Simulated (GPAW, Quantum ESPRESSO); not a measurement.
# N K-edge XANES of Ca2NiN2 (I4/mmm), part 2 of 2

What does one-electron theory with a core hole give for the N K edge of Ca2NiN2 (I4/mmm)?

GPAW 26.7.0; X-ray absorption from dipole matrix elements to empty bands, plane-wave PAW PBE.

So far. Step 2 (The field without a hole): The mesh shows no gap, so the system is treated as a metal and the core electron is put at the Fermi level (neutral cell).

## Step 4: Spectrum with XCH, N atom 4

The holes are 5.1 Å apart. In GPAW the data set carries the hole's charge, so charge=0 means a charged cell and charge=-1 a neutral one. The excited electron is kept in the cell, where it fills the lowest empty states and screens the hole. After the field has converged, empty bands are computed with the density fixed and the dipole matrix elements are summed.

The absorber has 1 Ni at 1.75 Å (terminal, site symmetry 4mm).

xas.py reads:

```python
import numpy as np
from ase import Atoms
from ase.parallel import parprint, paropen
from gpaw import GPAW, PW, FermiDirac, Mixer, MixerDif, setup_paths
from gpaw.test import gen
setup_paths.insert(0, '.')
gen('N', name='fch1s', xcname='PBE', corehole=(1, 0, 1), write_xml=True)
from gpaw.mpi import world
world.barrier()

atoms = Atoms('Ni2Ca4N4',
    cell=[[3.57206, -3.57206, 0],
     [3.57206, 3.57206, 0],
     [-1.78603, 1.78603, 6.097265]],
    scaled_positions=[[0, 0, 0],
     [0.5, 0.5, 0],
     [0.65319, 0, 0.30638],
     [0.15319, 0.5, 0.30638],
     [0.34681, 0, 0.69362],
     [0.84681, 0.5, 0.69362],
     [0.85669, 0, 0.71338],
     [0.35669, 0.5, 0.71338],
     [0.14331, 0, 0.28662],
     [0.64331, 0.5, 0.28662]],
    magmoms=[2.0, 2.0, 0.0, 0.0, 0.0, 0.0, 0.0, 0.0, 0.0, 0.0],
    pbc=True)
atoms.calc = calc = GPAW(legacy_gpaw=True, mode=PW(500, force_complex_dtype=True), xc='PBE', setups={6: 'fch1s'},
    kpts={'size': (4, 3, 4), 'gamma': True}, occupations=FermiDirac(0.1),
    charge=-1, mixer=MixerDif(0.05, 8, 50), maxiter=150,
    convergence={'density': 0.0001, 'eigenstates': 1e-6}, txt='scf.txt')
energy = atoms.get_potential_energy() + calc.get_reference_energy()
ef = calc.get_fermi_level()
out = dict(energy=energy, fermi=ef, forces=atoms.get_forces().tolist(), magmoms=atoms.get_magnetic_moments().tolist())
parprint(f'all-electron energy {energy:.4f} eV, Fermi level {ef:.4f} eV')
ev = np.array([[calc.get_eigenvalues(k, s) for k in range(len(calc.get_ibz_k_points()))] for s in range(calc.get_number_of_spins())])
out['homo'], out['lumo'], out['counts'] = ev[ev < ef].max(), ev[ev > ef].min(), sorted(set((ev < ef).sum((0, 2)).tolist()))
out['filled'] = (ev[:, 0] < ef).sum(1).tolist()

from ase.units import Ha
from gpaw.xas import dipole_matrix_elements
nb = int(calc.get_number_of_electrons() / 2) + 105
top, nb = nb, nb + 8 + nb // 12
nscf = calc.fixed_density(kpts={'size': (5, 4, 5), 'gamma': True}, nbands=nb,
    convergence={'bands': top, 'eigenstates': 1e-5}, maxiter=60, txt='nscf.txt')
cell = atoms.cell.array
ops = [cell.T @ U.T @ np.linalg.inv(cell.T) for U in nscf.wfs.kd.symmetry.op_scc]
E = np.arange(-6, 34, 0.1)
fwhm = np.interp(E, [4, 25], [0.9, 3.5])
Y, X, zero, highest = 0, 0, 1e9, 1e9
for spin in range(nscf.get_number_of_spins()):
    wfs = nscf.wfs
    A = dipole_matrix_elements(wfs.setups[6])
    eps = np.zeros((wfs.kd.nibzkpts, nb))
    d = np.zeros((3, A.shape[1], wfs.kd.nibzkpts, nb), complex)
    for kpt in wfs.kpt_u:
        if kpt.s == spin and 6 in kpt.P_ani:
            eps[kpt.k] = kpt.eps_n * Ha
            d[:, :, kpt.k] = (kpt.weight * wfs.nspins / 2) ** 0.5 * np.inner(A, kpt.P_ani[6])
    world.sum(eps)
    world.sum(d)
    T = np.einsum('amkn,bmkn->abkn', d, d.conj()).real
    T = sum(np.einsum('ai,ijkn,bj->abkn', R, T, R) for R in ops) / len(ops)
    empty = eps > ef
    zero, highest = min(zero, eps[empty].min()), min(highest, eps[:, top - 1].min())
    lines = [(eps, T, empty)] if spin == 0 else lines + [(eps, T, empty)]
for eps, T, empty in lines:
    f = np.einsum('aakn->akn', T).reshape(3, -1)
    x = eps.ravel() - zero
    w = np.interp(x, E, fwhm) / 2.35482
    g = np.exp(-0.5 * ((E[:, None] - x) / w) ** 2) / (w * (2 * np.pi) ** 0.5)
    Y = Y + (f * empty.ravel()) @ g.T
    X = X + (f * ~empty.ravel()) @ g.T
out.update(E=E.round(2).tolist(), xas=Y.tolist(), xes=X.tolist(), zero=zero, valid=highest - zero, nk=len(eps), nb=nb)
for i in range(0, len(E), 10):
    parprint(f'{E[i]:7.2f}', *(f'{v:10.3e}' for v in Y[:, i]))
import json
with paropen('out.json', 'w') as f:
    json.dump(out, f)
```

On the command line:

```console
OMP_NUM_THREADS=1 mpirun -n 4 gpaw python xas.py
```

Numbers of over 12 decimals in the logs are rounded to 6 here.

Log:

```text
Input parameters:
  charge: -1
  convergence: {density: 0.0001,
                eigenstates: 1e-06}
  kpts: {gamma: True,
         size: (4, 3, 4)}
  maxiter: 150
  mixer: {backend: pulay,
          beta: 0.05,
          method: difference,
          nmaxold: 8,
          weight: 50}
  mode: {ecut: 500.0,
         force_complex_dtype: True,
         name: pw}
  occupations: {fixmagmom: False,
                name: fermi-dirac,
                width: 0.1}
  setups: {6: fch1s}
  xc: PBE

Initialize ...

[... PAW data sets ...]

Reference energy: -162286.101222  # eV

Spin-polarized calculation.
Initial magnetic moment: 4.000000

[... convergence settings ...]
Symmetries present (total): 4
  [... symmetry matrices ...]

48 k-points: 4 x 3 x 4 Monkhorst-Pack grid + [1/8,0.000000,1/8]
14 k-points in the irreducible part of the Brillouin zone
       k-points in crystal coordinates                weights
   0:     0.00000000    0.00000000    0.00000000          1/48
   1:     0.00000000    0.00000000    0.25000000          2/48
   2:     0.00000000    0.00000000    0.50000000          1/48
   3:     0.00000000    0.33333333    0.00000000          2/48
   4:     0.00000000    0.33333333    0.25000000          4/48
   5:     0.00000000    0.33333333    0.50000000          2/48
   6:     0.25000000    0.00000000    0.00000000          4/48
   7:     0.25000000    0.00000000    0.50000000          4/48
   8:     0.25000000    0.33333333    0.00000000          8/48
   9:     0.25000000    0.33333333    0.50000000          8/48
          ...
  13:     0.50000000    0.33333333    0.50000000          4/48

Wave functions: Plane wave expansion
  Cutoff energy: 500.000 eV
  Number of coefficients (min, max): 3901, 3970
  Pulay-stress correction: 0.000000 eV/Ang^3 (de/decut=0.000000)
  Using FFTW library
  Wavefunction extrapolation:
    Improved wavefunction reuse through dual PAW basis

Occupation numbers: Fermi-Dirac:
  width: 0.1000  # eV

Eigensolver
   Davidson(niter=2)

Densities:
  Coarse grid: 35*27*35 grid
  Fine grid: 70*54*70 grid
  Total Charge: 0.000000

Density mixing:
  Method: difference
  Backend: pulay
  Linear mixing parameter: 0.05
  old densities: 8
  Width of damping distribution: 1.1
  Damping of long wavelength oscillations: 50

[... Hamiltonian set-up ...]
Number of atoms: 10
Number of atomic orbitals: 60
Number of bands in calculation: 60
Number of valence electrons: 93
Bands to converge: occupied

... initialized

Initializing position-dependent things.

Density initialized from atomic densities
Creating initial wave functions:
  60 bands from LCAO basis set

              N
         Ca      Ca
            N
              Ca
         N       N
            Ca
         Ni      Ni

Atomic positions and initial magnetic moments

Positions:
   0 Ni     0.000000    0.000000    0.000000    ( 0.0000,  0.0000,  2.0000)
   1 Ni     3.572060    0.000000    0.000000    ( 0.0000,  0.0000,  2.0000)
   2 Ca     1.786030   -1.786030    1.868080    ( 0.0000,  0.0000,  0.0000)
   3 Ca     1.786030    1.786030    1.868080    ( 0.0000,  0.0000,  0.0000)
   4 Ca    -0.000000    0.000000    4.229185    ( 0.0000,  0.0000,  0.0000)
   5 Ca     3.572060    0.000000    4.229185    ( 0.0000,  0.0000,  0.0000)
   6 N      1.786030   -1.786030    4.349667    ( 0.0000,  0.0000,  0.0000)
   7 N      1.786030    1.786030    4.349667    ( 0.0000,  0.0000,  0.0000)
   8 N     -0.000000    0.000000    1.747598    ( 0.0000,  0.0000,  0.0000)
   9 N      3.572060   -0.000000    1.747598    ( 0.0000,  0.0000,  0.0000)

Unit cell:
           periodic     x           y           z      points  spacing
  1. axis:    yes    3.572060   -3.572060    0.000000    35     0.1333
  2. axis:    yes    3.572060    3.572060    0.000000    27     0.1871
  3. axis:    yes   -1.786030    1.786030    6.097265    35     0.1742

[...]
5 Ca ( 0.000000,  0.000000,  0.014530)
   6 N  ( 0.000000,  0.000000, -0.123844)
   7 N  ( 0.000000,  0.000000,  0.109644)
   8 N  ( 0.000000,  0.000000,  0.128565)
   9 N  ( 0.000000,  0.000000,  0.134688)

Energy contributions relative to reference atoms: (reference = -162286.101222)

Kinetic:        +51.777755
Potential:      -41.651206
External:        +0.000000
XC:             -92.722927
Entropy (-ST):   -0.157036
Local:           -2.656071
SIC:             +0.000000
--------------------------
Free energy:    -85.409484
Extrapolated:   -85.330967

Spin contamination: 1.627577 electrons
Showing only first 2 kpts
                      Up                     Down
 Kpt  Band  Eigenvalues  Occupancy  Eigenvalues  Occupancy
  0    44      5.45525    0.99484      5.81764    0.83718
  0    45      5.61289    0.97552      6.42879    0.01127
  0    46      5.75844    0.90286      6.62031    0.00168
  0    47      5.81379    0.84236      6.81604    0.00024

  1    44      5.27951    0.99911      6.05754    0.31832
  1    45      5.45320    0.99494      6.07023    0.29143
  1    46      5.86998    0.75289      6.74756    0.00047
  1    47      5.87922    0.73529      6.75355    0.00044

Fermi level: 5.98138

No gap
No difference between direct/indirect transitions

Forces in eV/Ang:
  0 Ni   -0.00000    0.00000    1.91177
  1 Ni   -0.00000    0.00000    0.18734
  2 Ca    0.00000   -0.00000   -0.17664
  3 Ca    0.00000    0.00000   -0.18777
  4 Ca    0.00000    0.00000    0.09437
  5 Ca    0.00000    0.00000    0.13562
  6 N     0.00000    0.00000   -2.79117
  7 N     0.00000    0.00000   -1.14351
  8 N     0.00000    0.00000    0.91006
  9 N    -0.00000    0.00000    1.10210
Scalar-relativistic atomic PBE calculation for N (Nitrogen, Z=7)
Core hole in 1s state (1s occupation: 1.0)
300 radial gridpoints.
|------------------------------------------------|
|------------------------------------------------|
[... the atom generator's iteration count ...]

Energy contributions:
-------------------------
Kinetic:      +38.893141
XC:            -4.740592
Potential:    -73.160590
-------------------------
Total:        -39.008042

state      eigenvalue         ekin         rmax
-----------------------------------------------
1s^1.0 :   -16.784323    23.680985        0.144
2s^2.0 :    -1.344151     3.188451        0.910
2p^3.0 :    -0.921356     2.945085        0.787
-----------------------------------------------
(units: Bohr and Hartree)

Generating PAW setup
Kinetic energy of the core from tauc = 23.696066
Cutoffs:
rc(s)=1.140
rc(p)=1.000
rc(d)=1.090
rc(vbar)=1.120
rc(comp)=1.090
rc(nct)=1.140

Kinetic energy of the core states: 23.680985
Charge: 1.0
Core electrons: 1.0
Valence electrons: 5.0
Pseudo-core charge: 0.003697
Shape function alpha=8.417
Pseudo-electron charge 4.916039
state    eigenvalue         norm
--------------------------------
2s(2) :    -1.344151     1.101188
*s    :    -0.344151
2p(3) :    -0.921356     0.903322
*p    :     0.078644
*d    :     0.000000
--------------------------------

Diagonalizing with gridspacing h=0.050

state   all-electron     PAW
-------------------------------
2s:      -1.344151    -1.345632
2p:      -0.921356    -0.925433
*d:                   -0.065555
*f:                   -0.013847
-------------------------------
<dir> UserWarning: Initial realspace grid (27,27,35) inconsistent with symmetries.
  warnings.warn(
<dir> UserWarning: Using symmetrized grid: (35,27,35).

  warnings.warn('Using symmetrized grid: ({},{},{}).\n'.format(*N_c))
<dir> UserWarning: Initial realspace grid (27,27,35) inconsistent with symmetries.
  warnings.warn(
<dir> UserWarning: Initial realspace grid (27,27,35) inconsistent with symmetries.
  warnings.warn(
<dir> UserWarning: Using symmetrized grid: (35,27,35).

  warnings.warn('Using symmetrized grid: ({},{},{}).\n'.format(*N_c))
<dir> UserWarning: Using symmetrized grid: (35,27,35).

  warnings.warn('Using symmetrized grid: ({},{},{}).\n'.format(*N_c))
<dir> UserWarning: Initial realspace grid (27,27,35) inconsistent with symmetries.
  warnings.warn(
<dir> UserWarning: Using symmetrized grid: (35,27,35).

  warnings.warn('Using symmetrized grid: ({},{},{}).\n'.format(*N_c))
all-electron energy -162371.4322 eV, Fermi level 5.9814 eV
  -6.00  5.786e-59  5.786e-59  2.944e-60
  -5.00  1.424e-42  1.424e-42  7.061e-44
  -4.00  3.837e-29  3.837e-29  1.859e-30
  -3.00  1.152e-18  1.152e-18  5.489e-20
  -2.00  4.038e-11  4.038e-11  1.892e-12
  -1.00  1.892e-06  1.892e-06  8.352e-08
  -0.00  1.699e-04  1.699e-04  6.073e-06
[...]
31.00  1.950e-04  1.950e-04  1.879e-04
  32.00  1.739e-04  1.739e-04  1.695e-04
  33.00  1.551e-04  1.551e-04  1.585e-04
[key lines of the parts left out:]
Converged after 31 iterations.
Dipole moment: (-0.144501, 0.144501, 0.199612) |e|*Ang
```

The N K spectrum, N atom 4, excited-electron core hole (neutral cell) (energy from the lowest empty level; intensity scaled to a mean of 1 over the first 20 eV; polarised curves are means over the symmetry-equivalent atoms):

```csv
E (eV),isotropic,ε ⊥ c,ε ∥ c
-2.0,0.00,0.00,0.00
-1.5,0.00,0.00,0.00
-1.0,0.01,0.01,0.00
-0.5,0.12,0.18,0.01
0.0,0.55,0.82,0.03
0.5,0.61,0.91,0.03
1.0,0.27,0.40,0.03
1.5,0.29,0.36,0.16
2.0,0.40,0.42,0.37
2.5,0.54,0.49,0.62
3.0,0.81,0.71,1.02
3.5,1.33,1.08,1.83
4.0,2.07,1.68,2.84
4.5,2.40,2.16,2.90
5.0,2.23,2.37,1.96
5.5,1.85,2.20,1.14
6.0,1.53,1.86,0.86
6.5,1.69,2.07,0.95
7.0,1.83,2.21,1.07
7.5,1.47,1.69,1.03
8.0,1.01,1.07,0.90
8.5,0.84,0.81,0.92
9.0,0.98,0.81,1.30
9.5,1.31,0.96,2.00
10.0,1.61,1.15,2.53
10.5,1.64,1.24,2.44
11.0,1.36,1.13,1.83
11.5,1.01,0.91,1.21
12.0,0.78,0.73,0.88
12.5,0.70,0.66,0.79
13.0,0.67,0.64,0.74
13.5,0.63,0.62,0.65
14.0,0.58,0.59,0.56
14.5,0.54,0.55,0.51
15.0,0.49,0.49,0.49
15.5,0.44,0.43,0.48
16.0,0.42,0.37,0.50
16.5,0.43,0.36,0.56
17.0,0.48,0.38,0.67
17.5,0.56,0.44,0.82
18.0,0.67,0.51,1.01
18.5,0.79,0.59,1.18
19.0,0.89,0.68,1.31
19.5,0.97,0.78,1.35
20.0,1.03,0.89,1.31
20.5,1.08,1.01,1.23
21.0,1.14,1.14,1.13
21.5,1.19,1.27,1.05
22.0,1.25,1.37,1.00
22.5,1.28,1.44,0.97
23.0,1.29,1.45,0.96
23.5,1.25,1.41,0.93
24.0,1.17,1.32,0.88
24.5,1.06,1.19,0.80
25.0,0.93,1.04,0.71
25.5,0.81,0.89,0.63
26.0,0.70,0.77,0.57
26.5,0.64,0.69,0.54
27.0,0.61,0.64,0.56
27.5,0.63,0.64,0.61
28.0,0.68,0.67,0.68
28.5,0.74,0.73,0.76
29.0,0.82,0.81,0.84
29.5,0.89,0.88,0.90
30.0,0.93,0.93,0.93
30.5,0.94,0.95,0.93
31.0,0.92,0.94,0.90
31.5,0.88,0.89,0.86
```

Main maxima below 24 eV (height): 0.3 eV (0.69), 4.5 eV (2.40), 6.9 eV (1.85), 10.3 eV (1.67) and 22.8 eV (1.29). A K edge sees empty p states; the first features are N p mixed into the empty d states of the Ni neighbours, and the broad ones above probably into the cations' higher empty bands.

The total-energy difference is 395.20 eV. The functional leaves an error of a few eV in such absolute values.

## Step 5: Runs not followed above

These runs aren't followed: redraws of a spectrum that repeat one shown, runs with a planted fault or a state judged unsound, or a program's part that gave no sound spectrum.

| program | step | status | elapsed |
| --- | --- | --- | --- |
| Quantum ESPRESSO | ground state | converged | 6 min |
| Quantum ESPRESSO | no core hole | timeout | 7.2 min |
| Quantum ESPRESSO | supercell ground state | converged | 4.4 min |
| Quantum ESPRESSO | core-hole potential | converged | 0.63 s |
| Quantum ESPRESSO | supercell with XCH | converged | 5.9 min |
| Quantum ESPRESSO | spectrum with XCH | timeout | 5.4 min |
| Quantum ESPRESSO | supercell with XCH | timeout | 2.7 min |

## Step 6: What came out

| Quantity | Value |
| --- | --- |
| absorber and edge | N K, atom 4 of the ground-state input (counted from 1) |
| surroundings | 1 Ni at 1.75 Å (terminal, site symmetry 4mm) |
| highest intensity below 16 eV | 4.5 eV above the zero, height 2.40 |
| photon energy of the zero (spin-polarised hole, raw) | 395.2 eV (uncertain by a few eV) |

In words: The N K edge of atom 4, with 1 Ni at 1.75 Å (terminal, site symmetry 4mm), has its highest intensity of the first 16 eV at 4.5 eV above the zero, near 400 eV in photon energy (uncertain by a few eV), 2.4 times the mean level of the first 20 eV (Gaussian full width 0.9 eV up to 4 eV, rising linearly to 3.5 eV at 25 eV). At the N K edge of atom 4 polarisation matters most near 10.1 eV, where the curves differ by 1.4 on this scale. The same cell was also set up in Quantum ESPRESSO; that part failed, was judged unsound or used a data set known to give false states; its runs are listed without their results. 1 further run of this session is left out of this account as redundant. The hole lies in one spin channel, while the script sums the empty states of both and takes the lower zero; where the two channels are split, this blurs and shifts the curve. The spins start ferromagnetically in a simple order, which needn't be the measured one; gap and edge can depend on it. The holes are only 5.1 Å apart, so the shape is probably not converged with cell size; no larger cell was run here. The mesh is coarse (0.31 Å⁻¹ between points), so small maxima may be mesh ripples. Lifetime broadening is put in by hand, and intensities beyond about 20 eV depend on it and on the partial waves. The structure is a published determination, not relaxed.

[Banner, clock and machine lines of the logs are left out without a mark of their own.]

[Logs are printed without paths, hosts, clocks, repeated set-up lines and the standing remarks that a program may print on its own settings, such as how far it seeks lower states.]

[Hosts, paths, dates, database ids (printed as entryN), source tags and the programs' standing remarks are cut or masked in the printed files.]

[Lists of maxima count a maximum above −3 eV only where it reaches 4 % of the highest in the window and stands out from its surroundings by 2 % of it (1.5 % where it reaches 55 %); shoulders and weaker maxima are passed over, and of the rest the first, up to two pre-edge ones and the few strongest are named.]

[This study's Quantum ESPRESSO runs used version 7.5.]
